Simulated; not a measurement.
# Charge state −1 of V_F-V_Mg in MgF2 (P4_2/mnm), part 2 of 2

One charge state (−1) of a complex in MgF2 (P4_2/mnm), run in a cell of 72 host atoms with 1 F and 1 Mg taken out.

Plane-wave PAW DFT, PBEsol; relaxation and single points of a defect supercell at fixed charge in a uniform background.

So far: The structure; Relaxation, PBEsol.

## 3. Single point on the relaxed structure

Level of this step: plane-wave PAW DFT, PBEsol; single point of a charged defect supercell on the structure relaxed with PBEsol; PAW set soft_1.

Defect states can disperse in a cell of this size, so the energy is taken again at a 2×2×2 shifted mesh, on the relaxed structure. This run also reports how far each state near the gap is spread.

The sampling is now a 2×2×2 shifted mesh.

qm1.point/input.yaml

```yaml
crystal:
  checkpoint: "../qm1.relax.run"
  host: checkpoint
total_charge: -1
basis:
  ecutwfc: 420
  xc_grid: 2
hamiltonian:
  xc: pbesol
  pseudopotentials: { kind: paw, paw: { folder: soft_1 }, xc_functional: pbe }
kpoints:
  mp_grid: { grid: [2, 2, 2], shift: [0.5, 0.5, 0.5] }
scf:
  occupations: { method: fermi_dirac, width: 0.01 }
  max_iter: 100
output:
  forces: true
  eigenvalues: true
  charged_corrections:
    epsilon: [2.03, 2.03, 2.06]
    static_epsilon: [5.73, 5.73, 4.84]
    defect_position: [0.325866, 0.674134, 0.5]
  eigenstates: { localisation: true }
  populations: true
  band_densities: [{ bands: [v1, v1] }, { bands: [c1, c1] }]
  write_density: true
  write_potential: true
  volumetric_format: npy
checkpoint:
  read: "../qm1.relax.run"
  write: "../qm1.point.run"
  compress: false
  write_wavefunctions: false
  write_every: 100000
```

Command:

```sh
$ dft run input.yaml --threads 8 --pin off --max-ram 15073MiB --backend cpu --events-out ev --progress --plain --runs-dir out
```

Numbers of over 12 decimals in the logs are rounded to 6 here.

Output:

```text
[...]
crystal.checkpoint: the structure is that of <dir>, a `relax` run, at its step 5: its result, under pbesol at a charge of -1 e; 70 atoms read, 0 with a starting moment; crystal.structure_sha256 for this input is
[...]
Crystal: 70 atoms, lattice volume = 791.292 Å³
Basis set: ecut = 420 eV, 15483 PW (Γ), exchange–correlation on 128×128×128 points (8 copies of the dense FFT grid, shifted against one another)
Bands: 350, of which v1, the nominal top of the filled ones, is band 280 counted from 1 (279 counted from 0)
Symmetry: 1 space group operations
[...]
k-points: 4 of 8 (time reversal used)
[...]
SCF iter   3: F=-81705.351959 eV  HF=-81705.351959 eV  |F-HF|=1.73e-9  |Δ(HF+E_count)|=   5.52e-7  Δρ=2.36e-6  dr2=2.28e-8  ethr=1.79e-11  ⟨swp⟩=12.5  Hψ=10322  notcnv=0
SCF 1 converged in 3 iterations: F = -81705.351959 eV  dr2 = 2.28e-8
[...]
SCF converged after 3 iterations
Free energy (F): -81705.351959 eV
[...]
Internal energy: -81705.351959 eV  (E = F + TS)
E sigma→0 (E₀):  -81705.351959 eV
Fermi energy:    5.769963 eV
[...]
--- Forces (eV/Å), atoms counted from 1 ---
  atom   1  Mg     0.00001088     0.00225936     0.00030777
  atom   2  Mg     0.00478723    -0.00432852     0.00056012
  [... 16 atoms left out ...]
  atom  19  Mg    -0.00142790     0.00334154    -0.00125131
  [... 2 atoms left out ...]
  atom  22  F      0.00196997    -0.00356117    -0.00644746
  [... 3 atoms left out ...]
  atom  26  F     -0.00424361     0.00531248    -0.00201506
  atom  27  F     -0.00259799     0.00364253    -0.00101602
  atom  28  F      0.00392220    -0.00604202     0.00056948
  atom  29  Mg    -0.00199684     0.00257362     0.00061405
  [... 1 atom left out ...]
  atom  31  F     -0.00322308     0.00378623     0.00055225
  [... 1 atom left out ...]
  atom  33  F     -0.00032266     0.00307251     0.00165858
  [... 26 atoms left out ...]
  atom  60  Mg     0.00094452    -0.00159198     0.00376730
  [... 5 atoms left out ...]
  atom  66  Mg     0.00025562    -0.00070420    -0.00150538
  [... 4 atoms left out ...]
  max |Σ_I F_I| component: 7.67e-5 eV/Å
[...]
F Makov-Payne    = n/a  (the rows are of the electrons' constant alone; dft place-levels tells what screens the charge)
[...]
--- Band table (eV) ---
[...]
[... further k-points left out ...]
--- Löwdin populations: 70 sites ---
  site symbol       q [e]
     0     Mg      8.3471
     1     Mg      8.3459
  [... 16 atoms left out ...]
    18     Mg      8.3415
  [... 2 atoms left out ...]
    21      F      7.7770
  [... 3 atoms left out ...]
    25      F      7.7942
    26      F      7.7942
    27      F      7.7835
    28     Mg      8.3415
  [... 1 atom left out ...]
    30      F      7.7942
  [... 1 atom left out ...]
    32      F      7.7942
  [... 26 atoms left out ...]
    59     Mg      8.3286
  [... 5 atoms left out ...]
    65     Mg      8.3286
  [... 4 atoms left out ...]
  spilling = 0.004393 (of n_electrons = 560.000000)
--- Band densities, each state counted as filled ---
  window                                       electrons  max residual (eV)  cut levels
  bands: [v1, v1]                               2.000000             3.4e-9           0
  bands: [c1, c1]                               2.000000             1.2e-4           0
```

Elapsed: 39 s, on 8 threads of Arm Neoverse V2, shared host; peak memory 5 GiB.

The column dr2 measures how far the density is from self-consistency, as an energy; F and HF (Harris–Foulkes) agree once it is small.

Under PBEsol at a 2×2×2 shifted mesh the largest force component on this structure is 0.01 eV/Å.

From eigenstates.tsv, first k-point; energies on the run's zero. The participation number counts the atoms that a state is spread over, of 70; bands count from 0.

```csv
spin,band,energy (eV),occupation,participation,largest share on,share
both,274,2.343,2.00,5.5,F26,0.22
both,275,2.392,2.00,5.3,F33,0.22
both,276,2.407,2.00,5.8,F27,0.22
both,277,2.514,2.00,5.3,F28,0.35
both,278,2.564,2.00,5.9,F26,0.20
both,279,2.617,2.00,5.5,F28,0.31
both,280,8.924,0.00,24.5,Mg60,0.11
both,281,9.867,0.00,41.0,Mg60,0.07
both,282,10.530,0.00,53.6,F15,0.03
both,283,10.630,0.00,56.7,F46,0.03
both,284,11.098,0.00,48.4,F38,0.04
```

Under PBEsol at the first k-point of a 2×2×2 shifted mesh, the highest filled state is spread over 6 of 70 atoms, and the lowest empty one, 6.31 eV above it, is spread over 24 of 70 atoms.

Löwdin populations of the atoms near the centre, and their excess over far atoms of the same element, which can also hold differences between inequivalent host sites (the log counts sites from 0):

```csv
atom,distance from the centre (Å),electrons,excess
F27,2.38,7.794,0.016
F26,2.38,7.794,0.016
F33,2.38,7.794,0.016
F31,2.39,7.794,0.016
Mg60,2.90,8.329,-0.018
Mg66,2.90,8.329,-0.018
F28,3.08,7.784,0.006
Mg19,3.15,8.341,-0.005
```

Smooth density of the highest filled band in the ab plane at fractional z = 0.500, through the centre, with atoms of Mg and F within 0.45 Å of it.

Values in units of 1e-1 Å⁻³, 13 rows by 16 columns, each cell a mean:
```
0.5 5.8 4.7 0.3 0.0 0.0 0.0 0.0 0.0 0.0 0.0 0.0 0.0 0.0 0.0 0.1
2.5 8.8 1.3 0.1 0.0 0.0 0.0 0.0 0.0 0.0 0.0 0.0 0.0 0.0 0.0 0.2
0.3 0.4 0.0 0.0 0.0 0.0 0.0 0.0 0.0 0.0 0.0 0.0 0.0 0.0 0.0 0.0
0.0 0.0 0.0 0.0 0.0 0.0 0.0 0.0 0.0 0.0 0.0 0.0 0.0 0.0 0.0 0.0
0.0 0.0 0.0 0.0 0.0 0.0 0.0 0.0 0.0 0.0 0.0 0.0 0.0 0.0 0.0 0.0
0.0 0.0 0.0 0.0 0.0 0.0 0.0 0.0 0.0 0.0 0.0 0.0 0.0 0.0 0.0 0.0
0.0 0.0 0.0 0.0 0.0 0.0 0.0 0.0 0.0 0.0 0.0 0.0 0.0 0.0 0.0 0.0
0.0 0.0 0.0 0.0 0.0 0.0 0.0 0.0 0.0 0.0 0.0 0.0 0.0 0.0 0.0 0.0
0.0 0.0 0.0 0.0 0.0 0.0 0.0 0.0 0.0 0.0 0.0 0.0 0.0 0.0 0.0 0.0
0.0 0.0 0.0 0.0 0.0 0.0 0.0 0.0 0.0 0.0 0.0 0.0 0.0 0.0 0.0 0.0
0.0 0.0 0.0 0.0 0.0 0.0 0.0 0.0 0.0 0.0 0.0 0.0 0.0 0.0 0.0 0.0
0.0 0.0 0.0 0.0 0.0 0.0 0.0 0.0 0.0 0.0 0.0 0.0 0.0 0.0 0.1 0.0
0.0 0.3 0.3 0.1 0.0 0.0 0.0 0.0 0.0 0.0 0.0 0.0 0.0 0.0 0.0 0.0
```
Columns run along a (9.3 Å), rows up along b (9.3 Å). Atoms in or near the plane, at fractional coordinates: Mg at (0.25, 0.25), F at (0.40, 0.11), F at (0.09, 0.40), F at (0.09, 0.91), Mg at (0.75, 0.25), F at (0.90, 0.10), F at (0.58, 0.42), Mg at (0.75, 0.75), F at (0.89, 0.60), F at (0.61, 0.91).

Smooth density of the lowest empty band in the ab plane at fractional z = 0.500, through the centre, with atoms of Mg and F within 0.45 Å of it.

Ten steps, logarithmic in the rise over the least value, from '0' (0.00 Å⁻³) to '9' (0.16 Å⁻³), each cell a mean:
```
00100000001110011001110000
02320000001110144101111100
02320000001110255101111100
00000000011111022001111100
00000001112222211111111110
00000011223333333212211110
00000112334444443321101000
00000123445566544332100000
00011123456776654332103310
01111234567777654332105520
11111234567887654332103410
10001234567876421222210000
00000234567764684123211111
02441134556644994133321111
02551133444432652344322111
00220123333331113443322111
00000112333332234432222111
11111121222222334322211111
11111121111112233322211000
01111111001101222221100000
00111111025510112221102420
00111110014410111111003420
00000000001100111111001100
00000000000001100011100000
```
Columns run along a (9.3 Å), rows up along b (9.3 Å). Atoms in or near the plane, at fractional coordinates: Mg at (0.25, 0.25), F at (0.40, 0.11), F at (0.09, 0.40), F at (0.09, 0.91), Mg at (0.75, 0.25), F at (0.90, 0.10), F at (0.58, 0.42), Mg at (0.75, 0.75), F at (0.89, 0.60), F at (0.61, 0.91).

Electrostatic potential energy in the ab plane at fractional z = 0.500, through the centre, with atoms of Mg and F within 0.45 Å of it. With pseudopotentials it is smooth inside the atoms' cores, unlike the true potential.

Ten even steps from '0' (-46 eV) to '9' (13 eV), each cell a mean:
```
96469999999998745899999999
83126999999998411489999999
83127999999999511488889999
97679999999999865776688999
99999999999999998730158999
99999999999999998610027899
99999999999999998720048999
99999999999999998864577789
99999999999999999888873238
99999999999999999999972016
99999999999888999999984248
89999999999888889999998888
87679999999988435899999999
83127999999996102799999999
82016888999997313788889999
96347767889999767876688999
99887312689999998731158999
99986000378999998500037899
99986100488999998610048999
99988534776799998864577679
99998888841269999888873127
99999999830159999999972016
99999999963479999999995348
99999999999888999999999889
```
Columns run along a (9.3 Å; values clipped at the 3rd and 97th percentile), rows up along b (9.3 Å). Atoms in or near the plane, at fractional coordinates: Mg at (0.25, 0.25), F at (0.40, 0.11), F at (0.09, 0.40), F at (0.09, 0.91), Mg at (0.75, 0.25), F at (0.90, 0.10), F at (0.58, 0.42), Mg at (0.75, 0.75), F at (0.89, 0.60), F at (0.61, 0.91).

From the caveats of place-levels on the PBEsol run of this state at a 2×2×2 shifted mesh, each cut to its opening words:

- charge −1: it parts from the run at its places by a charge that spreads by about 2.6 Å along one vector (1.6 Å or more is wide), by its potential at epsilon [2.03, 2.03, [...]
- charge −1: the far atoms show a dipole or second moment of the defect's charge, for which the correction takes or leaves out 0.216 eV: further moments aren't read, and [...]
- charge −1: its displacements don't fall off away from the defect: farther atoms stand 0.035 Å off the host's places

## 4. What came out

| Item | Value |
| --- | --- |
| charge | −1 |
| total moment | none, the run has no spin polarisation |
| energy gained in the first finished relaxation of this state as set up | 2.84 eV, from the randomly displaced start |
| largest displacement from the ideal sites | 0.23 Å |
| atoms nearest to the centre | F 2.38, F 2.38, F 2.38, F 2.39, Mg 2.90, Mg 2.90 Å |
| highest filled state at the first k-point | spread over 6 of 70 atoms |
| lowest empty state at the first k-point | 6.31 eV above it, spread over 24 of 70 atoms |

At charge −1 the cell relaxes by 2.84 eV from its start (a figure that depends in part on that start) in its first finished relaxation; after the last one (PBEsol) atoms stand up to 0.23 Å from the ideal sites; at the first k-point the highest filled state is spread over 6 of 70 atoms and the lowest empty one lies 6.31 eV above it. place-levels (PBEsol) holds charge −1 at 0 μB (lowest) and 2 μB (5.71 eV over the lowest), and puts (0/−1) at 0.99 eV and (−1/−2) at 7.12 eV above the valence top, with a gap of 6.89 eV. The energy fell by 2.842 eV from the randomly displaced start; against the sites as typed, F26 ends farthest off, by 0.23 Å, once the mean shift is taken out. Against a neutral run at the same places, place-levels reads the difference in charge as wide (2.61 Å where it is widest against the cell, wide from 1.59 Å); the carrier so read can be that of either run. Limits: PBEsol makes the gap too small and tends to spread out bound carriers.

[Logs are printed without paths, hosts, clocks, repeated set-up lines and the standing remarks that a program may print on its own settings, such as how far it seeks lower states.]

[Hosts, paths, dates, database ids (printed as entryN), source tags and the programs' standing remarks are cut or masked in the printed files.]

[A defect's name tells the site on which it was built; relaxed atoms can leave that site.]

[For some hosts the program warned that the k-mesh of the response run may be too coarse for force constants and the static dielectric constant; such warnings are not shown here.]
